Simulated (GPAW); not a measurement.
# ZnO (zincite): second-harmonic generation and kin

Aim: the second-order susceptibility of ZnO (zincite), which has no centre of inversion.

Method: DFT, PBE, plane-wave PAW (GPAW data sets), scalar-relativistic, independent-particle second-harmonic generation, in GPAW 26.7.0.

## 1. Set-up

It takes space group P6_3mc (No. 186, hexagonal). Conventional cell: a = 3.249 Å, b = 3.249 Å, c = 5.206 Å, α = 90.00°, β = 90.00°, γ = 120.00°. Nearest to Zn lie 4 O at 1.97 to 1.98 Å. Nearest to O lie 4 Zn at 1.97 to 1.98 Å. Farther neighbours and most contacts between anions are not listed.

Coordinates:

```cif
data_structure
_symmetry_space_group_name_H-M 'P6_3mc'
_symmetry_Int_Tables_number 186
_cell_length_a 3.2493
_cell_length_b 3.2493
_cell_length_c 5.2057
_cell_angle_alpha 90.000
_cell_angle_beta 90.000
_cell_angle_gamma 120.000
_cell_volume 47.60
loop_
_atom_site_label
_atom_site_type_symbol
_atom_site_symmetry_multiplicity
_atom_site_Wyckoff_symbol
_atom_site_fract_x
_atom_site_fract_y
_atom_site_fract_z
_atom_site_occupancy
Zn1 Zn 2 b 0.66667 0.33333 0.00000 1
O1 O 2 b 0.33333 0.66667 0.87901 1
```

## 2. Ground state

The self-consistent density comes first; it also tells whether there is a gap, which decides the occupations and the need for a Drude term.

This step: DFT, PBE, plane-wave PAW (GPAW data sets), scalar-relativistic, ground state (GPAW 26.7.0).

The input, gs.py:

```python
from ase import Atoms
from ase.dft.bandgap import bandgap
from gpaw import GPAW, PW, FermiDirac

atoms = Atoms(['Zn', 'Zn', 'O', 'O'],
              cell=[[3.249307999988, 0.000000000000, 0.000000000000],
                    [-1.624653999994, 2.813983272710, 0.000000000000],
                    [0.000000000000, 0.000000000000, 5.205709000000]],
              scaled_positions=[[0.666666666667, 0.333333333333, 0.000000000000],
                                [0.333333333333, 0.666666666667, 0.500000000000],
                                [0.333333333333, 0.666666666667, 0.879010000000],
                                [0.666666666667, 0.333333333333, 0.379010000000]],
              pbc=[True, True, True])
atoms.calc = GPAW(mode=PW(400), xc='PBE', kpts={'size': (8, 8, 5), 'gamma': True},
                  occupations=FermiDirac(0.05), maxiter=150, txt='gs.txt')
print('energy (eV)', atoms.get_potential_energy())
print('Fermi level (eV)', atoms.calc.get_fermi_level())
print('valence electrons', atoms.calc.get_number_of_electrons())
print('gap (eV)', bandgap(atoms.calc, output=None)[0])
print('direct gap (eV)', bandgap(atoms.calc, direct=True, output=None)[0])
atoms.calc.write('gs.gpw')
```

Command:

```bash
$ OMP_NUM_THREADS=1 python gs.py
```

Numbers of over 12 decimals in the logs are rounded to 6 here.

Log:

```text
__  _  _
 | _ |_)|_||  |
 |__||  | ||/\| - 26.7.0

Versions:
  Python: 3.12.14
  ASE:    3.29.0
  Numpy:  2.5.5
  Scipy:  1.18.1
  Libxc:  7.0.0

Input parameters:
  mode=PW(ecut=400.0),
  kpts=MonkhorstPack(size=(8, 8, 5), gamma=True),
  maxiter=150,
  occupations=Occupations(name='fermi-dirac', width=0.05, fixmagmom=False),
  xc=XC(name='PBE')

Diagonalizing LCAO Hamiltonian
Converting LCAO to pw mode

        O

[...]
|         10 |        -0.333 |     2.000 |
|         11 |        -0.333 |     2.000 |
[...]
|         24 |        18.073 |     0.000 |
|         25 |        18.077 |     0.000 |

Gap: 0.638 eV
Transition (v -> c):
  (s=0, k=0, n=17, [0.00, 0.00, 0.00]) -> (s=0, k=0, n=18, [0.00, 0.00, 0.00])
No difference between direct/indirect transitions

--- standard output ---
energy (eV) -14.723968
Fermi level (eV) 4.339019
valence electrons 36.0
gap (eV) 0.637988
direct gap (eV) 0.637988
[key lines of the parts left out:]
Converged in 10 steps
Free energy:     -14.723978
dipole moment: (-0.000222, 0.000129, -8.203544)  # |e|*Ang
```

The job ended after 11 s (1 thread of Intel Xeon Platinum 8488C (Sapphire Rapids), shared host; peak memory 0.15 GiB).

Numbers from this step:

```
energy                 : -14.72 eV
Fermi energy           : 4.339 eV
gap on the k-mesh      : 0.6380 eV
direct gap on the mesh : 0.6380 eV
electrons              : 36
```

There is a gap, 0.64 eV on this mesh (points off the mesh can give less).

## 3. Momentum matrix elements

Second-order sums need momentum matrix elements between all pairs of bands on a mesh that isn't folded by the point group.

This step: DFT, PBE, plane-wave PAW (GPAW data sets), scalar-relativistic, bands at fixed density, momentum matrix elements (GPAW 26.7.0).

The input, nlo.py:

```python
from ase.dft.bandgap import bandgap
from gpaw import GPAW, FermiDirac
from gpaw.nlopt.matrixel import make_nlodata

calc = GPAW('gs.gpw').fixed_density(kpts={'size': (8, 8, 6), 'gamma': False}, nbands=40, convergence={'bands': 34},
                                    occupations=FermiDirac(0.001), symmetry={'point_group': False, 'time_reversal': True}, txt='nlo.txt')
print('gap (eV)', bandgap(calc, output=None)[0])
print('direct gap (eV)', bandgap(calc, direct=True, output=None)[0])
print('top band over the Fermi level (eV)', min(calc.get_eigenvalues(kpt=k)[33] for k in range(len(calc.get_ibz_k_points()))) - calc.get_fermi_level())
calc.write('nlo.gpw', mode='all')
make_nlodata('nlo.gpw', ni=6, nf=34).write('mml.npz')
```

Command:

```bash
$ OMP_NUM_THREADS=1 python nlo.py
```

Log:

```text
Diagonalizing LCAO Hamiltonian
Converting LCAO to pw mode
convergence criteria:
- Maximum integral of absolute [eigenst]ate change: 4e-08 eV^2 / valence electron
maximum number of iterations: 150

SCF iterations
|iter     |      energy | eigst |  dens |
|iter:   1||             | +2.94 |       |
|iter:   2||             | +2.09 |       |
|iter:   3||             | +1.60 |       |
[...]
|iter:  23||             | -6.91 |       |
|iter:  24||             | -7.34 |       |
|iter:  25||             | -7.64c|       |
SCF steps: 25
  __  _  _
 | _ |_)|_||  |
[...]
Versions:
  Python: 3.12.14
  ASE:    3.29.0
  Numpy:  2.5.5
  Scipy:  1.18.1
  Libxc:  7.0.0

Input parameters:
  mode=PW(ecut=400.0),
  convergence={'bands': 34},
  gpts=array([15, 15, 25]),
  kpts=MonkhorstPack(size=(8, 8, 6), gamma=False),
  maxiter=150,
  nbands=40,
  occupations=Occupations(name='fermi-dirac', width=0.001, fixmagmom=False),
  parallel={},
  symmetry=Symmetry(point_group=False),
  xc=XC(name='PBE')

--- standard output ---
gap (eV) 1.222727
direct gap (eV) 1.222727
top band over the Fermi level (eV) 23.099385
At least 0.01 GB of memory is required on master.
Calculating momentum matrix elements for spin channel 0.
10.204605s |----------------------------------------| Time: 5.117s
```

Wall time 3.2 min (1 thread); peak memory 0.31 GiB.

Read-outs, printed or worked out from the files:

```
direct gap on the mesh : 1.223 eV
```

## 4. Second-harmonic generation

The second-order response, which needs sums over three bands.

This step: DFT, PBE, plane-wave PAW (GPAW data sets), scalar-relativistic, independent-particle second-harmonic generation (GPAW 26.7.0).

The input, shg.py:

```python
import numpy as np
from gpaw.mpi import world
from gpaw.nlopt.basic import NLOData
from gpaw.nlopt.shg import get_shg

nlodata = NLOData.load('mml.npz', comm=world)
w = np.linspace(0.05, 6, 121)
for pol in ['xxz', 'zxx', 'zzz']:
    x = get_shg(nlodata, freqs=w, eta=0.1, pol=pol, eshift=1.0, gauge='lg', out_name=f'shg_{pol}.npy')
    np.savetxt(f'shg_{pol}.txt', np.c_[w, x[1].real * 1e12, x[1].imag * 1e12], fmt='%.5g', header='eV, Re and Im chi(2) in pm/V')
```

Command:

```bash
$ OMP_NUM_THREADS=1 python shg.py
```

Log:

```text

--- standard output ---
Calculating SHG spectrum (in 1 cores).
Calculation in the lg gauge for element xxz.
At least 41.34 MB of memory is required.
37.213669s |----------------------------------------| Time: 18.982s

Calculating SHG spectrum (in 1 cores).
Calculation in the lg gauge for element zxx.
At least 41.34 MB of memory is required.
37.507919s |----------------------------------------| Time: 18.736s

Calculating SHG spectrum (in 1 cores).
Calculation in the lg gauge for element zzz.
At least 41.34 MB of memory is required.
37.331314s |----------------------------------------| Time: 18.682s
```

The job ended after 57 s (1 thread; peak memory 0.1 GiB).

This step gave:

| Item | Value |
| --- | --- |
| largest chi(2) component at low energy | 14.92 pm/V |
| largest chi(2) at a resonance | 114.6 pm/V |

Sum at mesh points, not converged in k. Table of |χ(2)(−2ω;ω,ω)| by pump photon energy:

```csv
pump photon energy (eV),xxz (pm/V),zxx (pm/V),zzz (pm/V)
0.2,12.3,15.4,1.96
0.4,13.3,17.3,1.99
0.6,15.5,21.4,1.94
0.8,20.4,31.6,1.66
1.0,34.7,66.6,7.68
1.2,33.8,99.8,37.1
1.4,18.7,25.5,31.5
1.6,8.37,16.3,12.0
1.8,9.55,12.5,28.6
2.0,3.85,4.69,20.4
2.2,5.70,5.39,16.9
2.4,2.15,2.85,11.6
2.6,3.51,7.09,22.1
2.8,2.19,13.8,16.0
3.0,1.64,10.5,19.4
3.2,3.47,9.09,24.9
3.4,6.58,2.20,23.0
3.6,5.00,14.6,16.4
3.8,3.78,9.62,23.4
4.0,8.48,6.76,17.1
4.2,7.39,7.52,32.0
4.4,5.79,15.8,32.1
4.6,9.14,10.1,14.8
4.8,13.7,7.37,37.5
5.0,14.4,9.13,51.8
5.2,6.59,9.89,46.7
5.4,19.1,11.9,37.9
5.6,3.77,5.82,34.2
5.8,5.19,6.92,18.0
6.0,18.0,16.3,3.40
```

## 5. Scissors in SHG of 2 eV

The gap is opened by hand; the transitions move up and the static response falls.

The input, shg.py:

```python
import numpy as np
from gpaw.mpi import world
from gpaw.nlopt.basic import NLOData
from gpaw.nlopt.shg import get_shg

nlodata = NLOData.load('mml.npz', comm=world)
w = np.linspace(0.05, 6, 121)
for pol in ['xxz', 'zxx']:
    x = get_shg(nlodata, freqs=w, eta=0.15, pol=pol, eshift=2.0, gauge='lg', out_name=f'shg_{pol}.npy')
    np.savetxt(f'shg_{pol}.txt', np.c_[w, x[1].real * 1e12, x[1].imag * 1e12], fmt='%.5g', header='eV, Re and Im chi(2) in pm/V')
```

Command:

```bash
$ OMP_NUM_THREADS=1 python shg.py
```

Log:

```text

--- standard output ---
Calculating SHG spectrum (in 1 cores).
Calculation in the lg gauge for element xxz.
At least 41.34 MB of memory is required.
36.666962s |----------------------------------------| Time: 18.490s

Calculating SHG spectrum (in 1 cores).
Calculation in the lg gauge for element zxx.
At least 41.34 MB of memory is required.
37.548752s |----------------------------------------| Time: 18.622s
```

The job ended after 38 s (1 thread; peak memory 0.1 GiB).

Numbers from this step:

| Property | Result |
| --- | --- |
| largest chi(2) component at low energy | 6.229 pm/V |
| largest chi(2) at a resonance | 44.37 pm/V |

Sum at mesh points, not converged in k. Table of |χ(2)(−2ω;ω,ω)| by pump photon energy:

```csv
pump photon energy (eV),xxz (pm/V),zxx (pm/V)
0.2,6.29,6.07
0.4,6.51,6.39
0.6,6.90,7.01
0.8,7.56,8.09
1.0,8.68,10.0
1.2,10.7,13.8
1.4,14.9,22.9
1.6,20.9,42.6
1.8,12.8,27.7
2.0,7.25,2.85
2.2,5.92,9.38
2.4,3.65,5.41
2.6,3.78,2.06
2.8,3.10,1.69
3.0,3.29,2.93
3.2,4.78,5.92
3.4,4.12,7.38
3.6,2.02,6.41
3.8,4.35,4.07
4.0,6.36,6.73
4.2,5.23,6.53
4.4,3.38,6.14
4.6,5.25,6.17
4.8,6.87,8.42
5.0,7.30,9.22
5.2,9.19,10.5
5.4,8.42,6.72
5.6,7.21,6.75
5.8,10.1,9.19
6.0,10.6,5.88
```

The low-energy χ(2) zxx goes from 14.9 to 5.97 pm/V, at about the same cost with the bands' step included (this step alone took 38 s, against 57 s).

## 6. What came out

| Item | Value |
| --- | --- |
| largest chi(2) component at low energy (second-harmonic generation, zxx, scissors 1 eV) | 14.9 pm/V |
| largest chi(2) component at low energy (scissors in SHG of 2 eV, xxz) | 6.23 pm/V |

χ(2) at low energy, read on the largest component that both runs hold, moves in “scissors in SHG of 2 eV” (-60 %). The largest component at low energy is 14.9 pm/V with a scissors shift of 1 eV; the highest resonance of the components run reaches 115 pm/V on the program's fine grid, a height that hangs on mesh and broadening. Heights and fine structure depend on the k-mesh and the broadening typed. These are independent-particle sums without local fields or excitons; the scissors shift is typed, and χ(2) falls as the gap grows. Second-order sums converge slowly in k, and this mesh is coarse, so single components can be off by a large factor. Besides steps told in other documents, this task had 1 run with a known fault of program or setting; those not told in a step above aren't shown.

[Machine, clock and banner lines and Python warnings are left out of the logs.]

[Logs are printed without paths, hosts, clocks, repeated set-up lines and the standing remarks that a program may print on its own settings, such as how far it seeks lower states.]

[Hosts, paths, dates, database ids (printed as entryN), source tags and the programs' standing remarks are cut or masked in the printed files.]
